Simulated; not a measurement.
# CaTiO3 (I4/mcm): how G0W0 depends on its starting point

One-shot GW is not self-consistent; how far does the start matter for CaTiO3 (I4/mcm)?

Program: an electronic-structure code. Level of theory: G0W0 on several functionals, plane waves, PAW. Results are calculated unless marked as measured.

**1. Set-up**

It takes space group I4/mcm (No. 140, tetragonal). Conventional cell: a = 5.498 Å, b = 5.498 Å, c = 7.783 Å, α = 90.00°, β = 90.00°, γ = 90.00°. Ca has 12 O at 2.63 to 2.87 Å nearest. Ti has 6 O at 1.95 Å nearest. O has 2 Ti at 1.95 Å and 4 Ca at 2.75 Å nearest. O has 2 Ti at 1.95 Å and 4 Ca at 2.63 to 2.87 Å nearest. Farther neighbours and most contacts between anions are not listed.

The cell and positions come from the Crystallography Open Database and are kept as given unless a step says otherwise.

**2. G0W0 on LDA**

G0W0 replaces the xc potential by the self-energy, built once from these orbitals. Only a window of levels is corrected, while the sums run over the empty bands that the input names. This step takes hard PAW files.

This step: G0W0 on LDA, plane waves, PAW.

input.yaml reads:

```yaml
crystal:
  lattice:
    - [-2.7492, 2.7492, 3.8914]
    - [2.7492, -2.7492, 3.8914]
    - [2.7492, 2.7492, -3.8914]
  atoms:
    - { symbol: Ca, position: [0.75, 0.25, 0.5] }
    - { symbol: Ca, position: [0.25, 0.75, 0.5] }
    - { symbol: Ti, position: [0.0, 0.0, 0.0] }
    - { symbol: Ti, position: [0.5, 0.5, 0.0] }
    - { symbol: O, position: [0.25, 0.25, 0.0] }
    - { symbol: O, position: [0.75, 0.75, 0.0] }
    - { symbol: O, position: [0.7284, 0.2284, 0.9568] }
    - { symbol: O, position: [0.2284, 0.2716, 0.5] }
    - { symbol: O, position: [0.2716, 0.7716, 0.0432] }
    - { symbol: O, position: [0.7716, 0.7284, 0.5] }
kpoints:
  mp_grid: { grid: [4, 4, 4] }
hamiltonian:
  xc: lda
  pseudopotentials: { kind: paw, source: dft }
scf:
  occupations: { method: fixed }
gw:
  n_empty_bands: 699
  ecut_chi: 190.0
  qp_bands: [v3, c3]
  qp_kpoints: band_edges
  screening: { model: contour_deformation }
```

The run is started by

```bash
$ dft run input.yaml --threads 4 --pin off --max-ram 138240MiB --backend cuda --events-out ev --progress --plain --runs-dir out --devices 1 --max-vram 26GiB
```

Numbers of over 12 decimals in the logs are rounded to 6 here.

Output:

```text
GPUs: using 1 of 1 available (devices: 1).
Engine: dft, x86_64-unknown-linux-gnu
Pseudopotentials: kind: paw
Pseudopotential: Ca, paw, valence charge 10, recommended cutoff 520 eV (normal), Ca.paw
Pseudopotential: Ti, paw, valence charge 12, recommended cutoff 740 eV (normal), Ti.paw
Pseudopotential: O, paw, valence charge 6, recommended cutoff 930 eV (normal), O.paw
Functional definition: SPW92
  exchange = slater_x
  correlation = pw_c
device memory: the entry about to start is reckoned to put 5.8 GiB on a device that reports 63.3 GiB free (of which the cap on the GPU budget leaves the run 26.0 GiB)
GPU FFT provider: cuFFT
GPU libraries: cuBLAS 13.8.2, cuFFT 12.4.0, cuSOLVER 12.3.4
Crystal: 10 atoms, lattice volume = 117.646 Å³
Basis set: ecut = 930 eV, 7631 PW (Γ)
Bands: 50, of which v1, the nominal top of the filled ones, is band 40 counted from 1 (39 counted from 0)
Symmetry: 16 space group operations
Space group: I4/mcm (ITA 140), of the structure as read, at distance tolerance 4.9e-5 Å
k-points: 13 of 64
Non-local potential: Ca, projectors of the file, l = 0: 2, l = 1: 2, l = 2: 2, l = 3: 1
Non-local potential: Ti, projectors of the file, l = 0: 2, l = 1: 2, l = 2: 2, l = 3: 1
Non-local potential: O, projectors of the file, l = 0: 2, l = 1: 2, l = 2: 1
PAW form: soft (Blöchl's): semilocal exchange-correlation on the pseudo side does not see the compensation charge
PAW frozen core: Ca, regenerated for the run's functional, and the local potential with it (the file was generated under x = pbe(κ = 0.804, μ = 0.219515), c = pbe(β = 0.066725))
PAW frozen core: Ti, regenerated for the run's functional, and the local potential with it (the file was generated under x = pbe(κ = 0.804, μ = 0.219515), c = pbe(β = 0.066725))
PAW frozen core: O, regenerated for the run's functional, and the local potential with it (the file was generated under x = pbe(κ = 0.804, μ = 0.219515), c = pbe(β = 0.066725))
PAW one-centre angular grid: Ca, 194 points (default); XC on 64 Gauss nodes
PAW one-centre angular grid: Ti, 590 points (default); XC on 64 Gauss nodes
PAW one-centre angular grid: O, 110 points (default); XC on 64 Gauss nodes
Initial density: superposition of atomic densities (chi_scale 0.1, normalization cell, long waves kept (reshape's long-wave potential 0.00 eV rms))
Initial wavefunctions: pseudopotential atomic-orbital guess
GPU buffer pool allocated for 262144 grid points (all kernels)
GPU transforms: local potential and band sums: pruned to the plane-wave sphere, on 60×60×60
Functional: x = slater, c = lda
SCF iter   1: F=—  HF=-11798.722981 eV  |F-HF|=—  |Δ(HF+E_count)|=         —  Δρ=8.84e-2  dr2=1.28e1  ethr=3.10e-3  ⟨swp⟩=7.2  Hψ=2688  notcnv=0  defer=78
preconditioner: auto → Resta (q_TF=auto, 2.558 Å⁻¹)  ε∞=4.7  [insulator: Δε(μ)=2.945 eV  Ē_g=13.792 eV  n_scr=26 (ndim 8)  ℏωp=26.5 eV  f_vac=0.000  ε∞_Penn≈4.7]
SCF iter   2: F=—  HF=-11795.176488 eV  |F-HF|=—  |Δ(HF+E_count)|=    3.55e0  Δρ=4.29e-2  dr2=1.58e0  ethr=3.10e-3  ⟨swp⟩=5.8  Hψ=1973  notcnv=0  defer=78
SCF iter   3: F=—  HF=-11794.768316 eV  |F-HF|=—  |Δ(HF+E_count)|=   4.08e-1  Δρ=1.89e-2  dr2=4.03e-1  ethr=1.97e-3  ⟨swp⟩=2.9  Hψ=1158  notcnv=0  defer=88
SCF iter   4: F=—  HF=-11794.697962 eV  |F-HF|=—  |Δ(HF+E_count)|=   7.04e-2  Δρ=8.99e-3  dr2=5.49e-2  ethr=5.04e-4  ⟨swp⟩=2.8  Hψ=944  notcnv=0  defer=95
SCF iter   5: F=—  HF=-11794.693009 eV  |F-HF|=—  |Δ(HF+E_count)|=   4.95e-3  Δρ=2.84e-3  dr2=1.01e-2  ethr=6.87e-5  ⟨swp⟩=3.0  Hψ=1182  notcnv=0  defer=101
SCF iter   6: F=—  HF=-11794.691835 eV  |F-HF|=—  |Δ(HF+E_count)|=   1.17e-3  Δρ=8.91e-4  dr2=1.16e-3  ethr=1.26e-5  ⟨swp⟩=3.1  Hψ=881  notcnv=0  defer=102
SCF iter   7: F=—  HF=-11794.691703 eV  |F-HF|=—  |Δ(HF+E_count)|=   1.32e-4  Δρ=5.85e-4  dr2=5.19e-4  ethr=1.45e-6  ⟨swp⟩=2.0  Hψ=619  notcnv=0  defer=102
SCF iter   8: F=—  HF=-11794.691613 eV  |F-HF|=—  |Δ(HF+E_count)|=   9.04e-5  Δρ=2.51e-4  dr2=7.75e-5  ethr=6.49e-7  ⟨swp⟩=2.0  Hψ=802  notcnv=0  defer=95
SCF iter   9: F=—  HF=-11794.691599 eV  |F-HF|=—  |Δ(HF+E_count)|=   1.38e-5  Δρ=5.85e-5  dr2=4.50e-6  ethr=9.68e-8  ⟨swp⟩=2.0  Hψ=844  notcnv=0  defer=70
SCF iter  10: F=-11794.691598 eV  HF=-11794.691598 eV  |F-HF|=8.48e-9  |Δ(HF+E_count)|=   6.77e-7  Δρ=5.38e-6  dr2=3.43e-8  ethr=1.25e-10  ⟨swp⟩=15.8  Hψ=3733  notcnv=0
SCF 1 converged in 10 iterations: F = -11794.691598 eV  dr2 = 3.43e-8
  greatest PAW one-centre occupation: 0.928 electrons in one spin orbital (limit 2), on the Ti atom at site 2 (counted from 0), in its partial waves of l = 0
device memory: the entry about to start is reckoned to put 7.2 GiB (of the 7.3 GiB reckoned in all, the device holds 0.1 GiB already) on a device that reports 63.2 GiB free (of which the cap on the GPU budget leaves the run 25.9 GiB)
NSCF: frozen V_eff on 13 k-points
the band table was solved once the SCF had ended and its energy, with any forces and stress, was formed, with the checks that follow a solve (2466 applications of the Hamiltonian). They found nothing against the state; the energy, forces and stress were not computed again (output.eigenvalues in the input reference)
device memory: the entry about to start is reckoned to put 10.2 GiB on a device that reports 63.3 GiB free (of which the cap on the GPU budget leaves the run 26.0 GiB)
NSCF: frozen V_eff on 13 k-points
G₀W₀ screening: q 1/13
[... further progress lines ...]
device memory: the entry about to start is reckoned to put 1.4 GiB on a device that reports 64.3 GiB free (of which the cap on the GPU budget leaves the run 26.0 GiB)
NSCF: frozen V_eff on 1 k-points
device memory: the entry about to start is reckoned to put 1.4 GiB on a device that reports 64.3 GiB free (of which the cap on the GPU budget leaves the run 26.0 GiB)
NSCF: frozen V_eff on 1 k-points
SCF converged after 10 iterations
Free energy (F): -11794.691598 eV
Harris-Foulkes:  -11794.691598 eV  (|F-HF|=8.48e-9)
Internal energy: -11794.691598 eV  (E = F + TS)
E sigma→0 (E₀):  -11794.691598 eV
Fermi energy:    8.549372 eV
--- Per-component energies (eV) ---
  E_band       = -604.201239
  E_kinetic    = 3057.537358
  E_local      = -7100.356128  (includes V_loc(G=0)·N_el)
  E_nonlocal   = 1665.368651
  E_hartree    = 1830.120099
  E_xc         = -1173.653884
  E_vxc        = -1498.906629  (∫ρ·V_xc dr)
  E_paw        = -4262.577153  (= ΣΔE_a)
  E_vpaw       = -388.080499  (= ΣTr[D̂ρ^β])
  E_aug_tail   = 0.000103  (compensation charges beyond the density's cutoff)
  E_ewald      = -5812.928791
  E_core_change = 1.798146  (= ΣΔE_core)
  E_smearing   = -0.000000  (= −TS)
  E_closure    = -0.000000  (closes the sum)
  Σ components = -11794.691598   (vs F -11794.691598, Δ=0.00e0)
--- Band table (eV; the first three rows and the last of 13) ---
  k-point 0: bands = [... 36 lower, 8.1424, 8.4248, 8.5494, 8.5494, 10.4062, 10.4062, 10.4122, 12.6660, ... 6 higher]
  k-point 1: bands = [... 36 lower, 7.8795, 7.9320, 7.9379, 8.5346, 10.4750, 11.4499, 11.4738, 12.5111, ... 6 higher]
  k-point 2: bands = [... 36 lower, 6.8610, 7.8437, 7.8576, 8.4969, 10.5566, 12.2832, 12.2962, 12.3013, ... 6 higher]
  k-point 12: bands = [... 36 lower, 6.8476, 7.8884, 7.8884, 8.4352, 10.5858, 12.2527, 12.2527, 12.4461, ... 6 higher]
--- G₀W₀: contour deformation, 7 samples at zero and on the imaginary axis and 1 off it, 64 q-points, 699 empty bands' worth ---
  eigenvalues of the whole cell's RPA ε∞ on this k-mesh (on a slab, of 1 + 4πα/V) = 6.3957, 6.3957, 6.4320; static W/v taken at q = 0 is 0.156060
  bands read: the sum over 739 bands ends inside a degenerate multiplet in 2 slots, whose members it reads at an even weight; the widest, k=5: bands 739 to 740 (counted from 1) at 1/2 each
  gw.qp_kpoints: band_edges: 12 of 13 stored k-points solved, in 1 pass; an edge of the gap read off the rows below is read off those points alone
    valence top: of the k-points left out ik 6 came nearest to being solved in a further pass, in band 40 (counted from 1, as in the quasiparticle table): it holds the edge there only if its correction is more favourable than any solved in that band by at least 0.508 eV; those differ by 0.041 eV
    conduction bottom: of the k-points left out ik 6 came nearest to being solved in a further pass, in band 41 (counted from 1, as in the quasiparticle table): it holds the edge there only if its correction is more favourable than any solved in that band by at least 0.981 eV; those differ by 0.072 eV
    ik  band        ε_KS         Σx   Σc(E_QP)       V_xc       Z   E_QP_lin       E_QP  E_QP is
     0    38      8.4248   -25.5258     4.2910   -20.8145  0.7112     8.0008     8.0045  root
     0    39      8.5494   -25.7258     4.2374   -21.0788  0.7120     8.1363     8.1398  root
     0    40      8.5494   -25.7258     4.2374   -21.0788  0.7120     8.1363     8.1398  root
     0    41     10.4062   -12.7397    -6.6431   -20.7085  0.7355    11.7693    11.7319  root
     0    42     10.4062   -12.7397    -6.6431   -20.7085  0.7355    11.7693    11.7319  root
     0    43     10.4122   -12.6098    -6.7439   -20.6965  0.7355    11.7940    11.7551  root
     1    38      7.9320   -26.0394     4.2052   -21.3984  0.7187     7.4924     7.4963  root
     1    39      7.9379   -25.9910     4.1845   -21.3731  0.7188     7.5006     7.5044  root
     1    40      8.5346   -25.7849     4.3129   -21.0521  0.7114     8.1111     8.1147  root
     1    41     10.4750   -12.7733    -6.8327   -20.9502  0.7327    11.8591    11.8193  root
     1    42     11.4499   -14.1462    -6.7091   -22.1129  0.7123    12.7484    12.7075  root
     1    43     11.4738   -14.1991    -6.7180   -22.1742  0.7114    12.7720    12.7308  root
     2    38      7.8437   -26.0029     4.2683   -21.2899  0.7178     7.3949     7.3990  root
     2    39      7.8576   -25.9789     4.2536   -21.2814  0.7180     7.4095     7.4137  root
     2    40      8.4969   -25.6898     4.3107   -20.9620  0.7112     8.0762     8.0799  root
     2    41     10.5566   -12.9435    -6.9870   -21.2848  0.7290    11.9528    11.9110  root
     2    42     12.2832   -14.8048    -7.4514   -23.5451  0.6895    13.6269    13.5722  root
     2    43     12.2962   -14.8085    -7.3446   -23.4089  0.6879    13.6048    13.5520  root
     3    38      8.1721   -25.3150     4.3141   -20.5710  0.7099     7.7381     7.7422  root
     3    39      8.1750   -25.2619     4.3089   -20.5259  0.7094     7.7438     7.7479  root
     3    40      8.3562   -25.6142     4.3328   -20.8504  0.7100     7.9213     7.9253  root
     3    41     10.9248   -13.1799    -6.7755   -21.2611  0.7256    12.2705    12.2305  root
     3    42     11.0170   -13.4226    -6.6722   -21.3822  0.7234    12.3435    12.3044  root
     3    43     11.0328   -13.4756    -6.6790   -21.4421  0.7227    12.3594    12.3203  root
[...]
11    42     11.5485   -14.2123    -6.9994   -22.4914  0.7072    12.8730    12.8282  root
    11    43     12.2661   -14.3432    -7.4097   -23.0290  0.6911    13.5960    13.5422  root
    12    38      7.8884   -25.9577     4.2528   -21.2635  0.7176     7.4430     7.4470  root
    12    39      7.8884   -25.9577     4.2528   -21.2635  0.7176     7.4430     7.4470  root
    12    40      8.4352   -25.6558     4.3350   -20.8971  0.7105     8.0076     8.0115  root
    12    41     10.5858   -12.9792    -7.0018   -21.3356  0.7283    11.9824    11.9404  root
    12    42     12.2527   -14.8210    -7.3210   -23.3959  0.6883    13.5584    13.5066  root
    12    43     12.2527   -14.8210    -7.3210   -23.3959  0.6883    13.5584    13.5066  root
```

It took 70 s on 1 × NVIDIA H100 80GB HBM3 (shared by 3 runs) with 4 threads of AMD EPYC 7R13 (Zen 3), shared host; peak memory 3.5 GiB; 2.1 min of CPU time.

Numbers from this step:

```
bands summed                                 : 739
RPA ε∞ on this mesh (eigenvalues)            : 6.396, 6.396, 6.432
plane waves in the screening matrix          : 725
q-points in the mesh                         : 64
G0W0 gap on the mesh                         : 3.592 eV
k of the valence top                         : 0, 0, 0
k of the conduction bottom                   : 0, 0, 0
starting gap on the mesh                     : 1.857 eV
Z at the valence top                         : 0.7120
Z at the conduction bottom                   : 0.7355
least direct G0W0 gap on the computed points : 3.592 eV
```

The gap on the mesh goes from 1.86 eV to 3.59 eV, a correction of +1.74 eV. Between the two edge states, bare exchange in place of the xc potential would open the gap by 12.62 eV, and correlation takes back 10.88 eV.

[end of part 1 of 2]

[Paths, hosts, dates, memory and timing lines, banners, echoed tables and standing remarks are left out of the program output.]

[Logs are printed without paths, hosts, clocks, repeated set-up lines and the standing remarks that a program may print on its own settings, such as how far it seeks lower states.]

[Runs of the session that timed out or met a known fault of the program may be left out.]

[Cells called generated may have been cut or substituted from an entry of the Crystallography Open Database or the Materials Project.]

[Hosts, paths, dates, database ids (printed as entryN), source tags and the programs' standing remarks are cut or masked in the printed files.]
